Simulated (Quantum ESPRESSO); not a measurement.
# CdSe: band edges against volume, part 2 of 3

How do the gap and the masses of CdSe follow its volume? The cell was relaxed beforehand at this level; its volume lies 2.6 % under that of the starting entry.

Quantum ESPRESSO 7.5; DFT PBEsol, scalar-relativistic, plane waves, GBRV ultrasoft pseudopotentials.

So far, gap (eV): step 4 (band edges, V/V0 = 1) 0.449; step 6 (cell volume -2.0 %) 0.486; step 8 (cell volume +2.0 %) 0.411.

### 10. Band edges, V/V0 = 0.96

bands.in reads:

```
&control
  verbosity = 'high'
   calculation = 'bands'
   prefix = 'x'
   outdir = './tmp'
   pseudo_dir = './pseudo'
/
&system
  nbnd = 17
   ibrav = 0
   nat = 2
   ntyp = 2
   ecutwfc = 40.0
   ecutrho = 240.0
   occupations = 'smearing'
   smearing = 'gaussian'
   degauss = 0.001
/
&electrons
  diago_full_acc = .true.
  diago_thr_init = 1.0d-9
   conv_thr = 1.0d-10
   mixing_beta = 0.7
   electron_maxstep = 100
/
ATOMIC_SPECIES
 Cd    112.4140  Cd.upf
 Se     78.9710  Se.upf
CELL_PARAMETERS angstrom
     0.000000000    3.001790963    3.001790963
     3.001790963    0.000000000    3.001790963
     3.001790963    3.001790963    0.000000000
ATOMIC_POSITIONS crystal
 Cd     0.000000000   0.000000000   0.000000000
 Se     0.250000000   0.250000000   0.250000000
K_POINTS crystal
 106
   0.000000000  0.000000000  0.000000000 1
   0.000000000  0.003821999  0.003821999 1
   0.003821999  0.000000000  0.003821999 1
   0.003821999  0.003821999  0.000000000 1
   0.002702561  0.002702561  0.005405123 1
  -0.002702561  0.002702561  0.000000000 1
   0.002702561  0.005405123  0.002702561 1
  -0.002702561  0.000000000  0.002702561 1
      [... 98 more points cut here ...]
```

Started as:

```sh
$ OMP_NUM_THREADS=1 mpirun -n 4 pw.x -nk 4 -in bands.in > bands.out
```

The program printed:

```text
[banner, memory and clock lines left out]
Program PWSCF v.7.5

     Atomic positions and unit cell read from directory:
     ./tmp/x.save/

     Message from routine setup:
     using ibrav=0 with symmetry is DISCOURAGED, use correct ibrav instead

     G-vector sticks info

     bravais-lattice index     =            0
     lattice parameter (alat)  =       8.0222  a.u.
     unit-cell volume          =     365.0631 (a.u.)^3
     number of atoms/cell      =            2
     number of atomic types    =            2
     number of electrons       =        18.00
[...]
k = 0.0054-0.0000 0.0000 (  1471 PWs)   bands (ev):

    -7.1934  -2.3616  -2.3616  -2.3616  -1.9348  -1.9347   5.6859   5.6901
[...]
17.6809

          k =-0.0000 0.0054 0.0000 (  1471 PWs)   bands (ev):

[...]
17.6809

          k = 0.0000-0.0000 0.0054 (  1471 PWs)   bands (ev):

[...]
17.6809

     [... levels at further points cut ...]
          k = 0.0117-0.0117-0.0117 (  1474 PWs)   bands (ev):

    -7.1924  -2.3613  -2.3613  -2.3609  -1.9348  -1.9348   5.6262   5.6878
     5.6878   6.2755  11.5130  11.5238  11.5238  15.4313  16.8707  16.8707
    17.6594

     XML data file, pseudopotentials, collected wavefunctions
```

Run time: 15 s. Hardware: 4 MPI ranks of Arm Neoverse V2, shared host; peak memory 0.18 GiB; 58 s of CPU time.

Principal masses from central differences at 0.008 and 0.03 1/Å; none where several bands meet, where no mass tensor could be fitted or where the gap at the point is too small for a parabola; 0.04 and 0.08 1/Å away from Γ, extrapolated to zero step, since the plane-wave count jumps with k. Band extrema:

| band | point | k1 | k2 | k3 | valleys in the zone | degeneracy | E - E_VBM (eV) | direct gap there (eV) | m1 (m_e) | m2 (m_e) | m3 (m_e) | DOS mass of one valley (m_e) | conductivity mass (m_e) | non-parabolicity (1/eV) |
| --- | --- | --- | --- | --- | --- | --- | --- | --- | --- | --- | --- | --- | --- | --- |
| conduction | Γ | 0 | 0 | 0 | 1 | 1 | 0.5248 | 0.5248 | 0.0512 | 0.0512 | 0.0512 | 0.0512 | 0.0512 | 1.8 |
| valence | Γ | 0 | 0 | 0 | 1 | 3 | 0 | 0.5248 | - | - | - | - | - | - |

The gap is 0.525 eV, +76 meV against the first member of the series.

### 11. Cell, V/V0 = 1.04

The cell differs from the one that the last finished run ended in (a 4.245 → 4.360 Å, b 4.245 → 4.360 Å, c 4.245 → 4.360 Å).

scf.in reads:

```
&control
   calculation = 'scf'
   prefix = 'x'
   outdir = './tmp'
   pseudo_dir = './pseudo'
   tprnfor = .true.
   tstress = .true.
/
&system
   ibrav = 0
   nat = 2
   ntyp = 2
   ecutwfc = 40.0
   ecutrho = 240.0
   occupations = 'smearing'
   smearing = 'gaussian'
   degauss = 0.001
/
&electrons
   conv_thr = 1.0d-10
   mixing_beta = 0.7
   electron_maxstep = 100
/
ATOMIC_SPECIES
 Cd    112.4140  Cd.upf
 Se     78.9710  Se.upf
CELL_PARAMETERS angstrom
     0.000000000    3.082959465    3.082959465
     3.082959465    0.000000000    3.082959465
     3.082959465    3.082959465    0.000000000
ATOMIC_POSITIONS crystal
 Cd     0.000000000   0.000000000   0.000000000
 Se     0.250000000   0.250000000   0.250000000
K_POINTS automatic
 8 8 8 0 0 0
```

Started as:

```sh
$ OMP_NUM_THREADS=1 mpirun -n 4 pw.x -nk 4 -in scf.in > scf.out
```

The program printed:

```text
[banner, memory and clock lines left out]
Program PWSCF v.7.5

     Message from routine setup:
     using ibrav=0 with symmetry is DISCOURAGED, use correct ibrav instead

     G-vector sticks info

     bravais-lattice index     =            0
     lattice parameter (alat)  =       8.2391  a.u.
     unit-cell volume          =     395.4850 (a.u.)^3
     number of atoms/cell      =            2
     number of atomic types    =            2
[...]
Computing stress (Cartesian axis) and pressure

     negative rho (up, down):  2.207E-02 0.000E+00
          total   stress  (Ry/bohr**3)                   (kbar)     P=      -19.37
  -0.00013166   0.00000000  -0.00000000          -19.37        0.00       -0.00
   0.00000000  -0.00013166   0.00000000            0.00      -19.37        0.00
   0.00000000   0.00000000  -0.00013166            0.00        0.00      -19.37

     XML data file, charge density, pseudopotentials, collected wavefunctions
[key lines of the parts left out:]
!    total energy              =    -157.87041340 Ry
the Fermi energy is     4.8360 ev
convergence has been achieved in  11 iterations
```

It took 6.1 s on 4 MPI ranks; peak memory 0.18 GiB.

The pressure is -1.94 GPa.

The run ends at a pressure of -1.94 GPa.

### 12. Band edges, V/V0 = 1.04

bands.in reads:

```
&control
  verbosity = 'high'
   calculation = 'bands'
   prefix = 'x'
   outdir = './tmp'
   pseudo_dir = './pseudo'
/
&system
  nbnd = 17
   ibrav = 0
   nat = 2
   ntyp = 2
   ecutwfc = 40.0
   ecutrho = 240.0
   occupations = 'smearing'
   smearing = 'gaussian'
   degauss = 0.001
/
&electrons
  diago_full_acc = .true.
  diago_thr_init = 1.0d-9
   conv_thr = 1.0d-10
   mixing_beta = 0.7
   electron_maxstep = 100
/
ATOMIC_SPECIES
 Cd    112.4140  Cd.upf
 Se     78.9710  Se.upf
CELL_PARAMETERS angstrom
     0.000000000    3.082959465    3.082959465
     3.082959465    0.000000000    3.082959465
     3.082959465    3.082959465    0.000000000
ATOMIC_POSITIONS crystal
 Cd     0.000000000   0.000000000   0.000000000
 Se     0.250000000   0.250000000   0.250000000
K_POINTS crystal
 106
   0.000000000  0.000000000  0.000000000 1
   0.000000000  0.003925346  0.003925346 1
   0.003925346  0.000000000  0.003925346 1
   0.003925346  0.003925346  0.000000000 1
   0.002775639  0.002775639  0.005551277 1
  -0.002775639  0.002775639  0.000000000 1
   0.002775639  0.005551277  0.002775639 1
  -0.002775639  0.000000000  0.002775639 1
      [... 98 more points cut here ...]
```

Started as:

```sh
$ OMP_NUM_THREADS=1 mpirun -n 4 pw.x -nk 4 -in bands.in > bands.out
```

The program printed:

```text
[banner, memory and clock lines left out]
Program PWSCF v.7.5

     Atomic positions and unit cell read from directory:
     ./tmp/x.save/

     Message from routine setup:
     using ibrav=0 with symmetry is DISCOURAGED, use correct ibrav instead

     G-vector sticks info

     bravais-lattice index     =            0
     lattice parameter (alat)  =       8.2391  a.u.
     unit-cell volume          =     395.4850 (a.u.)^3
     number of atoms/cell      =            2
     number of atomic types    =            2
     number of electrons       =        18.00
[...]
k = 0.0056-0.0000 0.0000 (  1687 PWs)   bands (ev):

    -7.7223  -3.0659  -3.0659  -3.0659  -2.7264  -2.7264   4.6970   4.7027
[...]
16.5512

          k =-0.0000 0.0056 0.0000 (  1687 PWs)   bands (ev):

[...]
16.5512

          k = 0.0000-0.0000 0.0056 (  1687 PWs)   bands (ev):

[...]
16.5512

     [... levels at further points cut ...]
          k = 0.0120-0.0120-0.0120 (  1687 PWs)   bands (ev):

    -7.7214  -3.0656  -3.0656  -3.0651  -2.7264  -2.7264   4.6266   4.7006
     4.7006   5.1508  10.5309  10.5424  10.5424  14.1296  15.6964  15.6964
    16.5290

     XML data file, pseudopotentials, collected wavefunctions
```

Run time: 16 s. Hardware: 4 MPI ranks; peak memory 0.18 GiB.

Principal masses from central differences at 0.008 and 0.03 1/Å; none where several bands meet, where no mass tensor could be fitted or where the gap at the point is too small for a parabola; 0.04 and 0.08 1/Å away from Γ, extrapolated to zero step, since the plane-wave count jumps with k. Band extrema:

| band | point | k1 | k2 | k3 | valleys in the zone | degeneracy | E - E_VBM (eV) | direct gap there (eV) | m1 (m_e) | m2 (m_e) | m3 (m_e) | DOS mass of one valley (m_e) | conductivity mass (m_e) | non-parabolicity (1/eV) |
| --- | --- | --- | --- | --- | --- | --- | --- | --- | --- | --- | --- | --- | --- | --- |
| conduction | Γ | 0 | 0 | 0 | 1 | 1 | 0.3747 | 0.3747 | 0.0396 | 0.0396 | 0.0396 | 0.0396 | 0.0396 | 2.5 |
| valence | Γ | 0 | 0 | 0 | 1 | 3 | 0 | 0.3747 | - | - | - | - | - | - |

The gap is 0.375 eV, -74 meV against the first member of the series.

### 13. Cell, V/V0 = 0.94

The cell differs from the one that the last finished run ended in (a 4.360 → 4.215 Å, b 4.360 → 4.215 Å, c 4.360 → 4.215 Å).

scf.in: that of step 11 with these lines changed.

```diff
@@ -27,5 +27,5 @@
 CELL_PARAMETERS angstrom
-     0.000000000    3.082959465    3.082959465
-     3.082959465    0.000000000    3.082959465
-     3.082959465    3.082959465    0.000000000
+     0.000000000    2.980798731    2.980798731
+     2.980798731    0.000000000    2.980798731
+     2.980798731    2.980798731    0.000000000
 ATOMIC_POSITIONS crystal
```

Started as:

```sh
$ OMP_NUM_THREADS=1 mpirun -n 4 pw.x -nk 4 -in scf.in > scf.out
```

The program printed:

```text
[banner, memory and clock lines left out]
Program PWSCF v.7.5

     Message from routine setup:
     using ibrav=0 with symmetry is DISCOURAGED, use correct ibrav instead

     G-vector sticks info

     bravais-lattice index     =            0
     lattice parameter (alat)  =       7.9661  a.u.
     unit-cell volume          =     357.4576 (a.u.)^3
     number of atoms/cell      =            2
     number of atomic types    =            2
[...]
Computing stress (Cartesian axis) and pressure

     negative rho (up, down):  2.260E-02 0.000E+00
          total   stress  (Ry/bohr**3)                   (kbar)     P=       36.94
   0.00025111   0.00000000   0.00000000           36.94        0.00        0.00
   0.00000000   0.00025111   0.00000000            0.00       36.94        0.00
   0.00000000   0.00000000   0.00025111            0.00        0.00       36.94

     XML data file, charge density, pseudopotentials, collected wavefunctions
[key lines of the parts left out:]
!    total energy              =    -157.86830857 Ry
the Fermi energy is     6.1766 ev
convergence has been achieved in  11 iterations
```

The job ended after 5.8 s (4 MPI ranks; peak memory 0.18 GiB; 23 s of CPU time).

The pressure is 3.69 GPa.

The run ends at a pressure of 3.69 GPa.

### 14. Band edges, V/V0 = 0.94

bands.in reads:

```
&control
  verbosity = 'high'
   calculation = 'bands'
   prefix = 'x'
   outdir = './tmp'
   pseudo_dir = './pseudo'
/
&system
  nbnd = 17
   ibrav = 0
   nat = 2
   ntyp = 2
   ecutwfc = 40.0
   ecutrho = 240.0
   occupations = 'smearing'
   smearing = 'gaussian'
   degauss = 0.001
/
&electrons
  diago_full_acc = .true.
  diago_thr_init = 1.0d-9
   conv_thr = 1.0d-10
   mixing_beta = 0.7
   electron_maxstep = 100
/
ATOMIC_SPECIES
 Cd    112.4140  Cd.upf
 Se     78.9710  Se.upf
CELL_PARAMETERS angstrom
     0.000000000    2.980798731    2.980798731
     2.980798731    0.000000000    2.980798731
     2.980798731    2.980798731    0.000000000
ATOMIC_POSITIONS crystal
 Cd     0.000000000   0.000000000   0.000000000
 Se     0.250000000   0.250000000   0.250000000
K_POINTS crystal
 106
   0.000000000  0.000000000  0.000000000 1
   0.000000000  0.003795271  0.003795271 1
   0.003795271  0.000000000  0.003795271 1
   0.003795271  0.003795271  0.000000000 1
   0.002683662  0.002683662  0.005367323 1
  -0.002683662  0.002683662  0.000000000 1
   0.002683662  0.005367323  0.002683662 1
  -0.002683662  0.000000000  0.002683662 1
      [... 98 more points cut here ...]
```

Started as:

```sh
$ OMP_NUM_THREADS=1 mpirun -n 4 pw.x -nk 4 -in bands.in > bands.out
```

The program printed:

```text
[banner, memory and clock lines left out]
Program PWSCF v.7.5

     Atomic positions and unit cell read from directory:
     ./tmp/x.save/

     Message from routine setup:
     using ibrav=0 with symmetry is DISCOURAGED, use correct ibrav instead

     G-vector sticks info

     bravais-lattice index     =            0
     lattice parameter (alat)  =       7.9661  a.u.
     unit-cell volume          =     357.4576 (a.u.)^3
     number of atoms/cell      =            2
     number of atomic types    =            2
     number of electrons       =        18.00
[...]
k = 0.0054-0.0000 0.0000 (  1471 PWs)   bands (ev):

    -7.0496  -2.1727  -2.1727  -2.1727  -1.7205  -1.7205   5.9628   5.9668
[...]
17.9908

          k =-0.0000 0.0054 0.0000 (  1471 PWs)   bands (ev):

[...]
17.9908

          k = 0.0000-0.0000 0.0054 (  1471 PWs)   bands (ev):

[...]
17.9908

     [... levels at further points cut ...]
          k = 0.0116-0.0116-0.0116 (  1471 PWs)   bands (ev):

    -7.0485  -2.1723  -2.1723  -2.1719  -1.7206  -1.7206   5.9053   5.9644
     5.9644   6.5885  11.7835  11.7942  11.7942  15.7897  17.1951  17.1951
    17.9696

     XML data file, pseudopotentials, collected wavefunctions
```

Wall time 14 s (4 MPI ranks); peak memory 0.18 GiB; 56 s of CPU time.

Principal masses from central differences at 0.008 and 0.03 1/Å; none where several bands meet, where no mass tensor could be fitted or where the gap at the point is too small for a parabola; 0.04 and 0.08 1/Å away from Γ, extrapolated to zero step, since the plane-wave count jumps with k. Band extrema:

| band | point | k1 | k2 | k3 | valleys in the zone | degeneracy | E - E_VBM (eV) | direct gap there (eV) | m1 (m_e) | m2 (m_e) | m3 (m_e) | DOS mass of one valley (m_e) | conductivity mass (m_e) | non-parabolicity (1/eV) |
| --- | --- | --- | --- | --- | --- | --- | --- | --- | --- | --- | --- | --- | --- | --- |
| conduction | Γ | 0 | 0 | 0 | 1 | 1 | 0.5637 | 0.5637 | 0.054 | 0.054 | 0.054 | 0.054 | 0.054 | 1.7 |
| valence | Γ | 0 | 0 | 0 | 1 | 3 | 0 | 0.5637 | - | - | - | - | - | - |

The gap is 0.564 eV, +115 meV against the first member of the series.

### 15. Cell, V/V0 = 1.06

The cell differs from the one that the last finished run ended in (a 4.215 → 4.388 Å, b 4.215 → 4.388 Å, c 4.215 → 4.388 Å).

scf.in: that of step 13 with these lines changed.

```diff
@@ -27,5 +27,5 @@
 CELL_PARAMETERS angstrom
-     0.000000000    2.980798731    2.980798731
-     2.980798731    0.000000000    2.980798731
-     2.980798731    2.980798731    0.000000000
+     0.000000000    3.102596679    3.102596679
+     3.102596679    0.000000000    3.102596679
+     3.102596679    3.102596679    0.000000000
 ATOMIC_POSITIONS crystal
```

Started as:

```sh
$ OMP_NUM_THREADS=1 mpirun -n 4 pw.x -nk 4 -in scf.in > scf.out
```

The program printed:

```text
[banner, memory and clock lines left out]
Program PWSCF v.7.5

     Message from routine setup:
     using ibrav=0 with symmetry is DISCOURAGED, use correct ibrav instead

     G-vector sticks info

     bravais-lattice index     =            0
     lattice parameter (alat)  =       8.2916  a.u.
     unit-cell volume          =     403.0905 (a.u.)^3
     number of atoms/cell      =            2
     number of atomic types    =            2
[...]
Computing stress (Cartesian axis) and pressure

     negative rho (up, down):  2.213E-02 0.000E+00
          total   stress  (Ry/bohr**3)                   (kbar)     P=      -27.23
  -0.00018513  -0.00000000   0.00000000          -27.23       -0.00        0.00
   0.00000000  -0.00018513   0.00000000            0.00      -27.23        0.00
   0.00000000   0.00000000  -0.00018513            0.00        0.00      -27.23

     XML data file, charge density, pseudopotentials, collected wavefunctions
[key lines of the parts left out:]
!    total energy              =    -157.86930871 Ry
the Fermi energy is     4.5960 ev
convergence has been achieved in  11 iterations
```

Elapsed: 6.2 s, on 4 MPI ranks; peak memory 0.18 GiB; 25 s of CPU time.

The pressure is -2.72 GPa.

The run ends at a pressure of -2.72 GPa.

### 16. Band edges, V/V0 = 1.06

bands.in reads:

```
&control
  verbosity = 'high'
   calculation = 'bands'
   prefix = 'x'
   outdir = './tmp'
   pseudo_dir = './pseudo'
/
&system
  nbnd = 17
   ibrav = 0
   nat = 2
   ntyp = 2
   ecutwfc = 40.0
   ecutrho = 240.0
   occupations = 'smearing'
   smearing = 'gaussian'
   degauss = 0.001
/
&electrons
  diago_full_acc = .true.
  diago_thr_init = 1.0d-9
   conv_thr = 1.0d-10
   mixing_beta = 0.7
   electron_maxstep = 100
/
ATOMIC_SPECIES
 Cd    112.4140  Cd.upf
 Se     78.9710  Se.upf
CELL_PARAMETERS angstrom
     0.000000000    3.102596679    3.102596679
     3.102596679    0.000000000    3.102596679
     3.102596679    3.102596679    0.000000000
ATOMIC_POSITIONS crystal
 Cd     0.000000000   0.000000000   0.000000000
 Se     0.250000000   0.250000000   0.250000000
K_POINTS crystal
 106
   0.000000000  0.000000000  0.000000000 1
   0.000000000  0.003950349  0.003950349 1
   0.003950349  0.000000000  0.003950349 1
   0.003950349  0.003950349  0.000000000 1
   0.002793318  0.002793318  0.005586637 1
  -0.002793318  0.002793318  0.000000000 1
   0.002793318  0.005586637  0.002793318 1
  -0.002793318  0.000000000  0.002793318 1
      [... 98 more points cut here ...]
```

Started as:

```sh
$ OMP_NUM_THREADS=1 mpirun -n 4 pw.x -nk 4 -in bands.in > bands.out
```

The program printed:

```text
[banner, memory and clock lines left out]
Program PWSCF v.7.5

     Atomic positions and unit cell read from directory:
     ./tmp/x.save/

     Message from routine setup:
     using ibrav=0 with symmetry is DISCOURAGED, use correct ibrav instead

     G-vector sticks info

     bravais-lattice index     =            0
     lattice parameter (alat)  =       8.2916  a.u.
     unit-cell volume          =     403.0905 (a.u.)^3
     number of atoms/cell      =            2
     number of atomic types    =            2
     number of electrons       =        18.00
[...]
k = 0.0056 0.0000-0.0000 (  1759 PWs)   bands (ev):

    -7.8442  -3.2301  -3.2301  -3.2301  -2.9092  -2.9092   4.4759   4.4821
[...]
16.2933

          k = 0.0000 0.0056-0.0000 (  1759 PWs)   bands (ev):

[...]
16.2933

          k =-0.0000 0.0000 0.0056 (  1759 PWs)   bands (ev):

[...]
16.2933

     [... levels at further points cut ...]
          k = 0.0121-0.0121-0.0121 (  1738 PWs)   bands (ev):

    -7.8433  -3.2297  -3.2297  -3.2292  -2.9092  -2.9092   4.4021   4.4801
     4.4801   4.8984  10.3076  10.3192  10.3192  13.8340  15.4302  15.4302
    16.2710

     XML data file, pseudopotentials, collected wavefunctions
```

The job ended after 17 s (4 MPI ranks; peak memory 0.18 GiB; 67 s of CPU time).

Principal masses from central differences at 0.008 and 0.03 1/Å; none where several bands meet, where no mass tensor could be fitted or where the gap at the point is too small for a parabola; 0.04 and 0.08 1/Å away from Γ, extrapolated to zero step, since the plane-wave count jumps with k. Band extrema:

| band | point | k1 | k2 | k3 | valleys in the zone | degeneracy | E - E_VBM (eV) | direct gap there (eV) | m1 (m_e) | m2 (m_e) | m3 (m_e) | DOS mass of one valley (m_e) | conductivity mass (m_e) | non-parabolicity (1/eV) |
| --- | --- | --- | --- | --- | --- | --- | --- | --- | --- | --- | --- | --- | --- | --- |
| conduction | Γ | 0 | 0 | 0 | 1 | 1 | 0.3387 | 0.3387 | 0.0366 | 0.0366 | 0.0366 | 0.0366 | 0.0366 | 2.7 |
| valence | Γ | 0 | 0 | 0 | 1 | 3 | 0 | 0.3387 | - | - | - | - | - | - |

The gap is 0.339 eV, -110 meV against the first member of the series.

### 17. Cell, V/V0 = 0.91

The cell differs from the one that the last finished run ended in (a 4.388 → 4.170 Å, b 4.388 → 4.170 Å, c 4.388 → 4.170 Å).

scf.in: that of step 15 with these lines changed.

```diff
@@ -27,5 +27,5 @@
 CELL_PARAMETERS angstrom
-     0.000000000    3.102596679    3.102596679
-     3.102596679    0.000000000    3.102596679
-     3.102596679    3.102596679    0.000000000
+     0.000000000    2.948744648    2.948744648
+     2.948744648    0.000000000    2.948744648
+     2.948744648    2.948744648    0.000000000
 ATOMIC_POSITIONS crystal
```

Started as:

```sh
$ OMP_NUM_THREADS=1 mpirun -n 4 pw.x -nk 4 -in scf.in > scf.out
```

The program printed:

```text
[banner, memory and clock lines left out]
Program PWSCF v.7.5

     Message from routine setup:
     using ibrav=0 with symmetry is DISCOURAGED, use correct ibrav instead

     G-vector sticks info

     bravais-lattice index     =            0
     lattice parameter (alat)  =       7.8805  a.u.
     unit-cell volume          =     346.0494 (a.u.)^3
     number of atoms/cell      =            2
     number of atomic types    =            2
[...]
Computing stress (Cartesian axis) and pressure

     negative rho (up, down):  2.245E-02 0.000E+00
          total   stress  (Ry/bohr**3)                   (kbar)     P=       61.07
   0.00041516   0.00000000   0.00000000           61.07        0.00        0.00
   0.00000000   0.00041516   0.00000000            0.00       61.07        0.00
   0.00000000   0.00000000   0.00041516            0.00        0.00       61.07

     XML data file, charge density, pseudopotentials, collected wavefunctions
[key lines of the parts left out:]
!    total energy              =    -157.86435981 Ry
the Fermi energy is     6.6317 ev
convergence has been achieved in  10 iterations
```

Elapsed: 4.1 s, on 4 MPI ranks; peak memory 0.19 GiB; 16 s of CPU time.

The pressure is 6.11 GPa.

The run ends at a pressure of 6.11 GPa.

(Part 2 of 3 ends here.)

[Launcher and loader lines and one remark on files are left out of these logs.]

[Logs are printed without paths, hosts, clocks, repeated set-up lines and the standing remarks that a program may print on its own settings, such as how far it seeks lower states.]

[Hosts, paths, dates, database ids (printed as entryN), source tags and the programs' standing remarks are cut or masked in the printed files.]
